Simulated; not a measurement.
# Co_C (+1) in a 128-atom cell of C (Fd-3m)

Aim: the structure, spin and electronic states of Co_C in C (Fd-3m) with charge +1. The model is a cell of 128 host atoms with 1 C taken out and 1 Co put in.

Program: an electronic-structure code. Level of theory: plane-wave PAW DFT, PBEsol; relaxation and single points of a defect supercell at fixed charge in a uniform background. Results are calculated unless marked as measured.

## Step 1: Starting point

The cell holds 128 atoms: 127 C and 1 Co. Its edges and angles: a = 10.052 Å, b = 10.052 Å, c = 10.052 Å, α = 60.0°, β = 60.0°, γ = 60.0°. It derives from C (space group Fd-3m). Nearest the centre at fractional (0.500, 0.500, 0.500): Co85 at 0.00 Å, C86 at 1.54 Å, C54 at 1.54 Å, C78 at 1.54 Å, C84 at 1.54 Å, C53 at 2.51 Å, C55 at 2.51 Å, C83 at 2.51 Å. The cell carries charge +1.

Known beforehand: the electronic dielectric constant, 5.87, and the static one, 5.87, from a response run on this crystal (DFPT, PBEsol) at that run's own cell.

The cell's shortest repeat is 10.1 Å.

## Step 2: Relaxation, PBEsol

Random displacements of about 0.05 Å break the site symmetry at the start, so that the relaxation can reach a distorted minimum if there is one. Forces are taken at one point at (¼, ¼, ¼). The cell holds 1 electron fewer than the neutral one, with a uniform background that keeps it neutral on the whole.

Input file qp1.relax/input.yaml:

```yaml
crystal:
  lattice:
    - [0.0, 1.77688093, 1.77688093]
    - [1.77688093, 0.0, 1.77688093]
    - [1.77688093, 1.77688093, 0.0]
  atoms:
    - { symbol: C, position: [0.0, 0.0, 0.0] }
    - { symbol: C, position: [0.25, 0.25, 0.25] }
  supercell: [4, 4, 4]
  defects: [{ substitution: { at: 84, symbol: Co } }]
total_charge: 1
basis:
  ecutwfc: 420
  xc_grid: 2
hamiltonian:
  xc: pbesol
  pseudopotentials: { kind: paw, paw: { folder: soft_1 }, xc_functional: pbe }
kpoints:
  mp_grid: { grid: [1, 1, 1], shift: [0.25, 0.25, 0.25] }
scf:
  occupations: { method: fixed }
  max_iter: 80
output:
  forces: true
  charged_corrections: { epsilon: 5.87, static_epsilon: 5.87 }
relax:
  f_tol: 0.02
  max_steps: 80
  random_displacement: { amplitude: 0.05, seed: 9496 }
checkpoint:
  write: "../qp1.relax.run"
  compress: false
  write_wavefunctions: true
  write_every: 100000
```

Started as:

```bash
> dft run input.yaml --threads 4 --pin off --max-ram 15073MiB --backend cpu --events-out ev --progress --plain --runs-dir out
```

Numbers of over 12 decimals in the logs are rounded to 6 here.

Log:

```text
[... repeated set-up lines and file paths are left out, and long positions are rounded to six places ...]
Engine: dft, aarch64-unknown-linux-gnu
Pseudopotentials: kind: paw
Pseudopotential: C, paw, valence charge 4, recommended cutoff 420 eV (normal), soft_1/C.paw
Pseudopotential: Co, paw, valence charge 17, recommended cutoff 420 eV (normal), soft_1/Co.paw
Functional definition: PBEsol
  exchange = pbesol_x
  correlation = pbesol_c
Crystal: 128 atoms, lattice volume = 718.100 Å³
Basis set: ecut = 420 eV, 14163 PW (Γ), exchange–correlation on 144×144×144 points (8 copies of the dense FFT grid, shifted against one another)
Bands: 390, of which v1, the nominal top of the filled ones, is band 262 counted from 1 (261 counted from 0)
Symmetry: 1 space group operations
k-points: 1
Non-local potential: C, projectors of the file, l = 0: 2, l = 1: 2, l = 2: 1
Non-local potential: Co, projectors of the file, l = 0: 3, l = 1: 2, l = 2: 3, l = 3: 1
PAW form: soft (Blöchl's): semilocal exchange-correlation on the pseudo side does not see the compensation charge
PAW frozen core: C, regenerated for the run's functional, and the local potential with it (the file was generated under x = pbe(κ = 0.804, μ = 0.219515), c = pbe(β = 0.066725))
PAW frozen core: Co, regenerated for the run's functional, and the local potential with it (the file was generated under x = pbe(κ = 0.804, μ = 0.219515), c = pbe(β = 0.066725))
PAW one-centre angular grid: C, 110 points (default); XC on 64 Gauss nodes
PAW one-centre angular grid: Co, 590 points (default); XC on 64 Gauss nodes
Initial density: superposition of atomic densities (chi_scale 0.1, normalization cell, long waves kept (reshape's long-wave potential 0.37 eV rms))
Initial wavefunctions: pseudopotential atomic-orbital guess
Functional: x = pbesol(κ = 0.804, μ = 0.123457), c = pbesol(β = 0.046)
SCF iter   1: F=—  HF=-36465.560469 eV  |F-HF|=—  |Δ(HF+E_count)|=         —  Δρ=1.78e-1  dr2=2.61e2  ethr=3.10e-3  ⟨swp⟩=5.0  Hψ=1300  notcnv=0  defer=125
preconditioner: auto → Resta (q_TF=auto, 2.589 Å⁻¹)  ε∞=4.4  [insulator: Δε(μ)=0.375 eV  Ē_g=17.102 eV  n_scr=180 (ndim 8)  ℏωp=31.5 eV  f_vac=0.000  ε∞_Penn≈4.4]
SCF iter   2: F=—  HF=-36450.402433 eV  |F-HF|=—  |Δ(HF+E_count)|=    1.52e1  Δρ=2.00e-1  dr2=2.32e2  ethr=3.10e-3  ⟨swp⟩=4.0  Hψ=948  notcnv=0  defer=121
SCF iter   3: F=—  HF=-36424.157346 eV  |F-HF|=—  |Δ(HF+E_count)|=    2.62e1  Δρ=8.82e-2  dr2=4.20e1  ethr=3.10e-3  ⟨swp⟩=4.0  Hψ=932  notcnv=0  defer=124
SCF iter   4: F=—  HF=-36414.560488 eV  |F-HF|=—  |Δ(HF+E_count)|=    9.60e0  Δρ=2.80e-2  dr2=5.61e0  ethr=3.10e-3  ⟨swp⟩=3.0  Hψ=665  notcnv=0  defer=126
SCF iter   5: F=—  HF=-36413.215601 eV  |F-HF|=—  |Δ(HF+E_count)|=    1.34e0  Δρ=1.02e-2  dr2=1.13e0  ethr=1.07e-3  ⟨swp⟩=3.0  Hψ=648  notcnv=0  defer=125
SCF iter   6: F=—  HF=-36413.125235 eV  |F-HF|=—  |Δ(HF+E_count)|=   9.04e-2  Δρ=3.34e-3  dr2=3.84e-2  ethr=2.15e-4  ⟨swp⟩=3.0  Hψ=381  notcnv=0  defer=126
SCF iter   7: F=—  HF=-36413.133813 eV  |F-HF|=—  |Δ(HF+E_count)|=   8.58e-3  Δρ=5.70e-4  dr2=2.70e-3  ethr=7.32e-6  ⟨swp⟩=3.0  Hψ=533  notcnv=0  defer=126
SCF iter   8: F=—  HF=-36413.132928 eV  |F-HF|=—  |Δ(HF+E_count)|=   8.84e-4  Δρ=2.75e-4  dr2=1.04e-3  ethr=5.16e-7  ⟨swp⟩=2.0  Hψ=654  notcnv=0  defer=126
SCF iter   9: F=—  HF=-36413.132810 eV  |F-HF|=—  |Δ(HF+E_count)|=   1.19e-4  Δρ=7.48e-5  dr2=8.31e-5  ethr=1.98e-7  ⟨swp⟩=2.0  Hψ=374  notcnv=0  defer=126
SCF iter  10: F=-36413.132786 eV  HF=-36413.132791 eV  |F-HF|=5.38e-6  |Δ(HF+E_count)|=   1.84e-5  Δρ=3.42e-5  dr2=4.85e-6  ethr=1.91e-9  ⟨swp⟩=3.0  Hψ=1166  notcnv=0
SCF 1 converged in 10 iterations: F = -36413.132786 eV  dr2 = 4.85e-6
  greatest PAW one-centre occupation: 1.004 electrons in one spin orbital (limit 2), on the Co atom at site 84 (counted from 0), in its partial waves of l = 1
relax step   1: F+E_penalty+E_count = -36413.13278594 eV  Δ(F+E_penalty+E_count) = +0.000e0 eV  max|allowed force component| = 8.705e0 eV/Å  Δτ_max = 0.0000 Å  (10 SCF iters, dr2 threshold 1.00e-5 eV, accepted)
[... the SCF cycles and remarks between the steps are left out from here to the last step ...]
relax step   2: F+E_penalty+E_count = -36422.34527086 eV  Δ(F+E_penalty+E_count) = -9.212e0 eV  max|allowed force component| = 4.132e0 eV/Å  Δτ_max = 0.1028 Å  (6 SCF iters, dr2 threshold 1.00e-4 eV, accepted)
relax step   3: F+E_penalty+E_count = -36425.07392055 eV  Δ(F+E_penalty+E_count) = -2.729e0 eV  max|allowed force component| = 1.039e0 eV/Å  Δτ_max = 0.1107 Å  (6 SCF iters, dr2 threshold 1.00e-4 eV, accepted)
relax step   4: F+E_penalty+E_count = -36424.80507325 eV  Δ(F+E_penalty+E_count) = +2.688e-1 eV  max|allowed force component| = 3.194e0 eV/Å  Δτ_max = 0.1551 Å  (7 SCF iters, dr2 threshold 6.82e-5 eV, rejected (line search))
relax step   5: F+E_penalty+E_count = -36425.18098784 eV  Δ(F+E_penalty+E_count) = -1.071e-1 eV  max|allowed force component| = 9.422e-2 eV/Å  Δτ_max = 0.0393 Å  (9 SCF iters, accepted)
relax step   6: F+E_penalty+E_count = -36425.18308317 eV  Δ(F+E_penalty+E_count) = -2.095e-3 eV  max|allowed force component| = 7.270e-2 eV/Å  Δτ_max = 0.0083 Å  (6 SCF iters, dr2 threshold 5.55e-7 eV, accepted)
relax step   7: F+E_penalty+E_count = -36425.18332796 eV  Δ(F+E_penalty+E_count) = -2.448e-4 eV  max|allowed force component| = 4.310e-2 eV/Å  Δτ_max = 0.0050 Å  (6 SCF iters, accepted)
relax step   8: F+E_penalty+E_count = -36425.18373317 eV  Δ(F+E_penalty+E_count) = -4.052e-4 eV  max|allowed force component| = 3.196e-3 eV/Å  Δτ_max = 0.0021 Å  (5 SCF iters, dr2 threshold 6.53e-7 eV, accepted)
iter 1 solved again at ethr=1.16e-11 eV; its pass at ethr=3.10e-3 eV (dr2=6.10e-8 eV) is discarded
SCF iter   1: F=—  HF=-36425.183723 eV  |F-HF|=—  |Δ(HF+E_count)|=         —  Δρ=3.70e-6  dr2=6.04e-8  ethr=1.16e-11  ⟨swp⟩=1.0  Hψ=872  notcnv=0  defer=119
SCF iter   2: F=-36425.183733 eV  HF=-36425.183733 eV  |F-HF|=4.07e-8  |Δ(HF+E_count)|=   1.02e-5  Δρ=3.29e-6  dr2=5.36e-8  ethr=1.15e-11  ⟨swp⟩=4.0  Hψ=948  notcnv=0
SCF 9 converged in 2 iterations: F = -36425.183733 eV  dr2 = 5.36e-8
relax step   9: F+E_penalty+E_count = -36425.18373315 eV  Δ(F+E_penalty+E_count) = +1.721e-8 eV  max|allowed force component| = 3.194e-3 eV/Å  Δτ_max = 0.0000 Å  (2 SCF iters, accepted)
NSCF: frozen V_eff on 1 k-points
the band table was solved once a step of the walk had ended and its energy, with any forces and stress, was formed, with the checks that follow a solve (1784 applications of the Hamiltonian). They found nothing against the state; [...]
SCF converged after 2 iterations
Free energy (F): -36425.183733 eV
Harris-Foulkes:  -36425.183733 eV  (|F-HF|=4.07e-8)
Internal energy: -36425.183733 eV  (E = F + TS)
E sigma→0 (E₀):  -36425.183733 eV
Fermi energy:    13.374242 eV
--- Per-component energies (eV) ---
  E_band       = 2011.314971
  E_kinetic    = 11736.517767
  E_local      = -11125.190730  (includes V_loc(G=0)·N_el)
  E_nonlocal   = 3364.641058
  E_hartree    = 3588.426269
  E_xc         = -6115.163151
  E_vxc        = -7580.791794  (∫ρ·V_xc dr)
  E_paw        = -13749.495218  (= ΣΔE_a)
  E_vpaw       = -1560.699924  (= ΣTr[D̂ρ^β])
  E_aug_tail   = 0.002588  (compensation charges beyond the density's cutoff)
  E_ewald      = -24127.790497
  E_core_change = 2.868181  (= ΣΔE_core)
  E_smearing   = -0.000000  (= −TS)
  E_closure    = -0.000000  (closes the sum)
  E_deformation_potential = 22.069099  (in the stress; not in F)
  Σ components = -36425.183733   (vs F -36425.183733, Δ=0.00e0)
--- Forces (eV/Å), atoms counted from 1 ---
  atom   1  C      0.00003781    -0.00022812    -0.00022099
  atom   2  C      0.00003434     0.00033932     0.00005485
  [... 50 atoms left out ...]
  atom  53  C      0.00003796     0.00014157    -0.00037720
  atom  54  C      0.00009146     0.00053147     0.00076375
  atom  55  C      0.00136455    -0.00074443     0.00003029
  [... 5 atoms left out ...]
  atom  61  C      0.00165130     0.00039995    -0.00075495
  [... 16 atoms left out ...]
  atom  78  C      0.00018883     0.00080837    -0.00042226
  atom  79  C     -0.00035347     0.00042091    -0.00015215
  [... 4 atoms left out ...]
  atom  84  C      0.00050455     0.00037579    -0.00026281
  atom  85  Co     0.00041050     0.00103832    -0.00035789
  atom  86  C      0.00057947     0.00023704     0.00001879
  atom  87  C      0.00040270    -0.00065320     0.00068283
  [... 41 atoms left out ...]
  max |Σ_I F_I| component: 1.43e-4 eV/Å
--- Charged-cell corrections in eV (Makov–Payne, q = +1.000 e, ε = 5.870) ---
  F (periodic)     = -36425.183733  (uncorrected; the corrections below are reported, never added to it)
  E_corr1          = +0.395605  (monopole, q²α_M/2εL)
  F Makov-Payne    = -36424.788128  (F + E_corr1; no measured alignment; for a localised charge, not one spread in a band: unchecked)
  no potential alignment in this run, which stands beside a crystal: run the host's input off dft write-host-input, and read the two finished runs by dft place-levels (neither reads a slab, a wire or a sheet, whose cell leaves a vacuum)
--- Band table (eV) ---
  k-point 0: bands = ["-81.0293", "-44.5696", "-44.5694", "-44.5648", [... 382 left out ...] "24.5548", "24.5548", "24.6887", "24.6887"]
--- Relaxed structure (9 steps of the walk, 8 accepted, 0 SCFs on fresh bases) ---
  F+E_penalty+E_count = -36425.18373315 eV   max|allowed force component| = 3.194e-3 eV/Å
  atoms:
    - { symbol: C, position: [0.000147, 0.000322, -3.669417030111548e-5] }
    - { symbol: C, position: [0.062667, 0.062846, 0.062484] }
    [... 50 atoms left out ...]
    - { symbol: C, position: [0.247081, 0.500443, 0.500083] }
    - { symbol: C, position: [0.288184, 0.571173, 0.570815] }
    - { symbol: C, position: [0.247554, 0.500251, 0.752881] }
    [... 5 atoms left out ...]
    - { symbol: C, position: [0.247553, 0.753240, 0.499891] }
    [... 16 atoms left out ...]
    - { symbol: C, position: [0.570998, 0.288367, 0.570811] }
    - { symbol: C, position: [0.500079, 0.247727, 0.752883] }
    [... 4 atoms left out ...]
    - { symbol: C, position: [0.570999, 0.571173, 0.288001] }
    - { symbol: Co, position: [0.499555, 0.499739, 0.499370] }
    - { symbol: C, position: [0.570263, 0.570436, 0.570077] }
    - { symbol: C, position: [0.500295, 0.500465, 0.752537] }
    [... 41 atoms left out ...]
```

The job ended after 2.5 min (4 threads of Arm Neoverse V1, shared host; peak memory 1.9 GiB; 9.2 min of CPU time).

Step by step:

```tsv
step	energy less that of the first step (eV)	largest force component (eV/Å)
1	0.0000	8.7048
2	-9.2125	4.1321
3	-11.9411	1.0390
4	-11.6723	3.1940
5	-12.0482	0.0942
6	-12.0503	0.0727
7	-12.0505	0.0431
8	-12.0509	0.0032
9	-12.0509	0.0032
```

Relaxation step 4 was tried and not accepted.

The atoms that moved most (Å, from the sites as typed, ahead of the random displacement, the mean shift of all atoms taken out):

```tsv
atom	dx	dy	dz	length
C84	-0.115	-0.115	0.118	0.201
C54	0.118	-0.115	-0.115	0.201
C78	-0.115	0.118	-0.115	0.201
C86	0.108	0.108	0.108	0.187
C77	-0.021	0.001	-0.021	0.030
C83	-0.021	-0.021	0.001	0.030
C53	0.001	-0.021	-0.021	0.030
C109	-0.019	0.020	0.002	0.028
```

The largest force component ends at 0.0032 eV/Å, within the tolerance of 0.02 eV/Å. The energy fell by 12.05 eV, counted from the randomly displaced start.

Neighbours of Co85 at the end:

```tsv
atom	distance (Å)
C84	1.735
C54	1.735
C78	1.735
C86	1.741
C83	2.531
C53	2.531
C77	2.531
C91	2.541
C61	2.541
C115	2.541
C55	2.541
C79	2.541
C109	2.541
C93	2.552
C117	2.552
C87	2.552
```

## Step 3: Single point on the relaxed structure

Defect states can disperse in a cell of this size, so the energy is taken again at a 2×2×2 shifted mesh, on the relaxed structure. This run also reports how far each state near the gap is spread.

The sampling is now a 2×2×2 shifted mesh.

Input file qp1.point/input.yaml:

```yaml
crystal:
  checkpoint: "../qp1.relax.run"
  host: checkpoint
total_charge: 1
basis:
  ecutwfc: 420
  xc_grid: 2
hamiltonian:
  xc: pbesol
  pseudopotentials: { kind: paw, paw: { folder: soft_1 }, xc_functional: pbe }
kpoints:
  mp_grid: { grid: [2, 2, 2], shift: [0.5, 0.5, 0.5] }
scf:
  occupations: { method: fermi_dirac, width: 0.01 }
  max_iter: 80
output:
  forces: true
  eigenvalues: true
  charged_corrections:
    epsilon: 5.87
    static_epsilon: 5.87
    defect_position: [0.5, 0.5, 0.5]
  eigenstates: { localisation: true }
  populations: true
checkpoint:
  read: "../qp1.relax.run"
  write: "../qp1.point.run"
  compress: false
  write_wavefunctions: false
  write_every: 100000
```

Log:

```text
[...]
Warning: the atoms were moved onto the symmetric positions of the space group found under crystal.symmetry.tolerance 1.0e-5 (fractional; [...]
Warning: checkpoint.read: the run can stay near the saved state's solution: 116 site(s) moved relative to the saved geometry (max |Δs| = 6.431e-6 fractional); [...]
crystal.checkpoint: the structure is that of <dir>, a `relax` run, at its step 9: its result, under pbesol at a charge of 1 e; 128 atoms read, 0 with a starting moment; crystal.structure_sha256 for this input is
[...]
Crystal: 128 atoms, lattice volume = 718.100 Å³
Basis set: ecut = 420 eV, 14163 PW (Γ), exchange–correlation on 144×144×144 points (8 copies of the dense FFT grid, shifted against one another)
Bands: 390, of which v1, the nominal top of the filled ones, is band 262 counted from 1 (261 counted from 0)
Symmetry: 6 space group operations
[...]
k-points: 2 of 8 (time reversal used)
[...]
SCF iter   6: F=-36428.665479 eV  HF=-36428.665479 eV  |F-HF|=1.75e-10  |Δ(HF+E_count)|=   8.75e-8  Δρ=1.91e-6  dr2=1.74e-8  ethr=1.91e-11  ⟨swp⟩=12.5  Hψ=3455  notcnv=0
SCF 1 converged in 6 iterations: F = -36428.665479 eV  dr2 = 1.74e-8
[...]
SCF converged after 6 iterations
Free energy (F): -36428.665479 eV
[...]
Internal energy: -36428.665479 eV  (E = F + TS)
E sigma→0 (E₀):  -36428.665479 eV
Fermi energy:    14.368289 eV
[...]
--- Forces (eV/Å), atoms counted from 1 ---
  atom   1  C      0.03270937     0.03270937     0.03270937
  atom   2  C     -0.03221641    -0.03221641    -0.03221641
  [... 50 atoms left out ...]
  atom  53  C      0.03138455     0.03145134     0.03145134
  atom  54  C     -0.19628513     0.06022638     0.06022638
  atom  55  C      0.10360756    -0.12025914    -0.04829139
  [... 21 atoms left out ...]
  atom  77  C      0.03145134     0.03138455     0.03145134
  atom  78  C      0.06022638    -0.19628513     0.06022638
  atom  79  C     -0.12025914     0.10360756    -0.04829139
  [... 4 atoms left out ...]
  atom  84  C      0.06022638     0.06022638    -0.19628513
  atom  85  Co     0.12821727     0.12821727     0.12821727
  atom  86  C     -0.05316290    -0.05316290    -0.05316290
  [... 22 atoms left out ...]
  atom 109  C     -0.04829139     0.10360756    -0.12025914
  [... 19 atoms left out ...]
  max |Σ_I F_I| component: 1.36e-5 eV/Å
--- Charged-cell corrections in eV (Makov–Payne, q = +1.000 e, ε = 5.870) ---
[...]
E_corr1          = +0.395605  (monopole, q²α_M/2εL)
[...]
--- Band table (eV) ---
[...]
--- Löwdin populations: 128 sites ---
  site symbol       q [e]
     0      C      3.9822
     1      C      3.9816
  [... 50 atoms left out ...]
    52      C      3.9940
    53      C      4.0968
    54      C      3.9932
  [... 21 atoms left out ...]
    76      C      3.9940
    77      C      4.0968
    78      C      3.9932
  [... 4 atoms left out ...]
    83      C      4.0968
    84     Co     16.1433
    85      C      4.1018
  [... 22 atoms left out ...]
   108      C      3.9932
  [... 19 atoms left out ...]
  spilling = 0.003253 (of n_electrons = 524.000000)
```

The job ended after 58 s (4 threads; peak memory 2.9 GiB; 3.8 min of CPU time).

Under PBEsol at a 2×2×2 shifted mesh the largest force component on this structure is 0.20 eV/Å, so it isn't at rest in these settings.

From eigenstates.tsv, first k-point; energies on the run's zero. The participation number counts the atoms that a state is spread over, of 128; bands count from 0.

```tsv
spin	band	energy (eV)	occupation	participation	largest share on	share
both	256	12.386	2.00	38.6	Co85	0.14
both	257	12.570	2.00	3.1	Co85	0.57
both	258	12.570	2.00	3.1	Co85	0.57
both	259	12.901	2.00	115.7	Co85	0.02
both	260	13.358	2.00	113.5	Co85	0.02
both	261	13.358	2.00	113.5	Co85	0.02
both	262	15.621	0.00	5.8	Co85	0.35
both	263	15.808	0.00	6.7	Co85	0.33
both	264	15.808	0.00	6.7	Co85	0.33
both	265	18.290	0.00	121.1	C77	0.01
both	266	18.290	0.00	121.1	C31	0.01
```

Under PBEsol at the first k-point of a 2×2×2 shifted mesh, the highest filled state is spread over 113 of 128 atoms, and the lowest empty one, 2.26 eV above it, is spread over 6 of 128 atoms.

Löwdin populations of the atoms near the centre, and their excess over far atoms of the same element, which can also hold differences between inequivalent host sites (the log counts sites from 0):

```tsv
atom	distance from the centre (Å)	electrons	excess
Co85	0.01	16.143	-
C86	1.73	4.102	0.120
C78	1.74	4.097	0.115
C54	1.74	4.097	0.115
C84	1.74	4.097	0.115
C77	2.54	3.994	0.012
C79	2.54	3.993	0.011
C53	2.54	3.994	0.012
```

## Step 4: Outcome

```yaml
charge: +1
total_moment: none, the run has no spin polarisation
energy_gained_in_the_first_finished_relaxation_of_this_state_as_set_up: 12.05 eV, from the randomly displaced start
largest_displacement_from_the_ideal_sites: 0.20 Å
neighbours_of_co85: C 1.73, C 1.73, C 1.73, C 1.74, C 2.53, C 2.53, C 2.53, C 2.54, C 2.54, C 2.54, C 2.54, C 2.54, C 2.54, C 2.55 Å
correction_by_place_levels_image_charge_and_alignment_pbesol: 0.52 eV
move_of_co85_off_its_site: 0.02 Å
highest_filled_state_at_the_first_k_point: spread over 113 of 128 atoms
lowest_empty_state_at_the_first_k_point: 2.26 eV above it, spread over 6 of 128 atoms
```

In words: At charge +1 the cell relaxes by 12.05 eV from its start (a figure that depends in part on that start) in its first finished relaxation; after the last one (PBEsol) atoms stand up to 0.20 Å from the ideal sites; at the first k-point the highest filled state is spread over 113 of 128 atoms and the lowest empty one lies 2.26 eV above it. place-levels (PBEsol) holds charge +1 at 0 μB (lowest) and 2 μB (2.23 eV over the lowest), and puts (+1/0) at 1.62 eV above the valence top, with a gap of 4.02 eV. The energy fell by 12.051 eV from the randomly displaced start; against the sites as typed, C84 ends farthest off, by 0.20 Å, once the mean shift is taken out. Against a neutral run at the same places, place-levels reads the difference in charge as narrow (1.23 Å where it is widest against the cell, wide from 1.42 Å); the carrier so read can be that of either run. Limits: PBEsol makes the gap too small and tends to spread out bound carriers; force components of up to 0.20 eV/Å remain in a run at the final settings.

[Logs are printed without paths, hosts, clocks, repeated set-up lines and the standing remarks that a program may print on its own settings, such as how far it seeks lower states.]

[Hosts, paths, dates, database ids (printed as entryN), source tags and the programs' standing remarks are cut or masked in the printed files.]

[A defect's name tells the site on which it was built; relaxed atoms can leave that site.]

[For some hosts the program warned that the k-mesh of the response run may be too coarse for force constants and the static dielectric constant; such warnings are not shown here.]
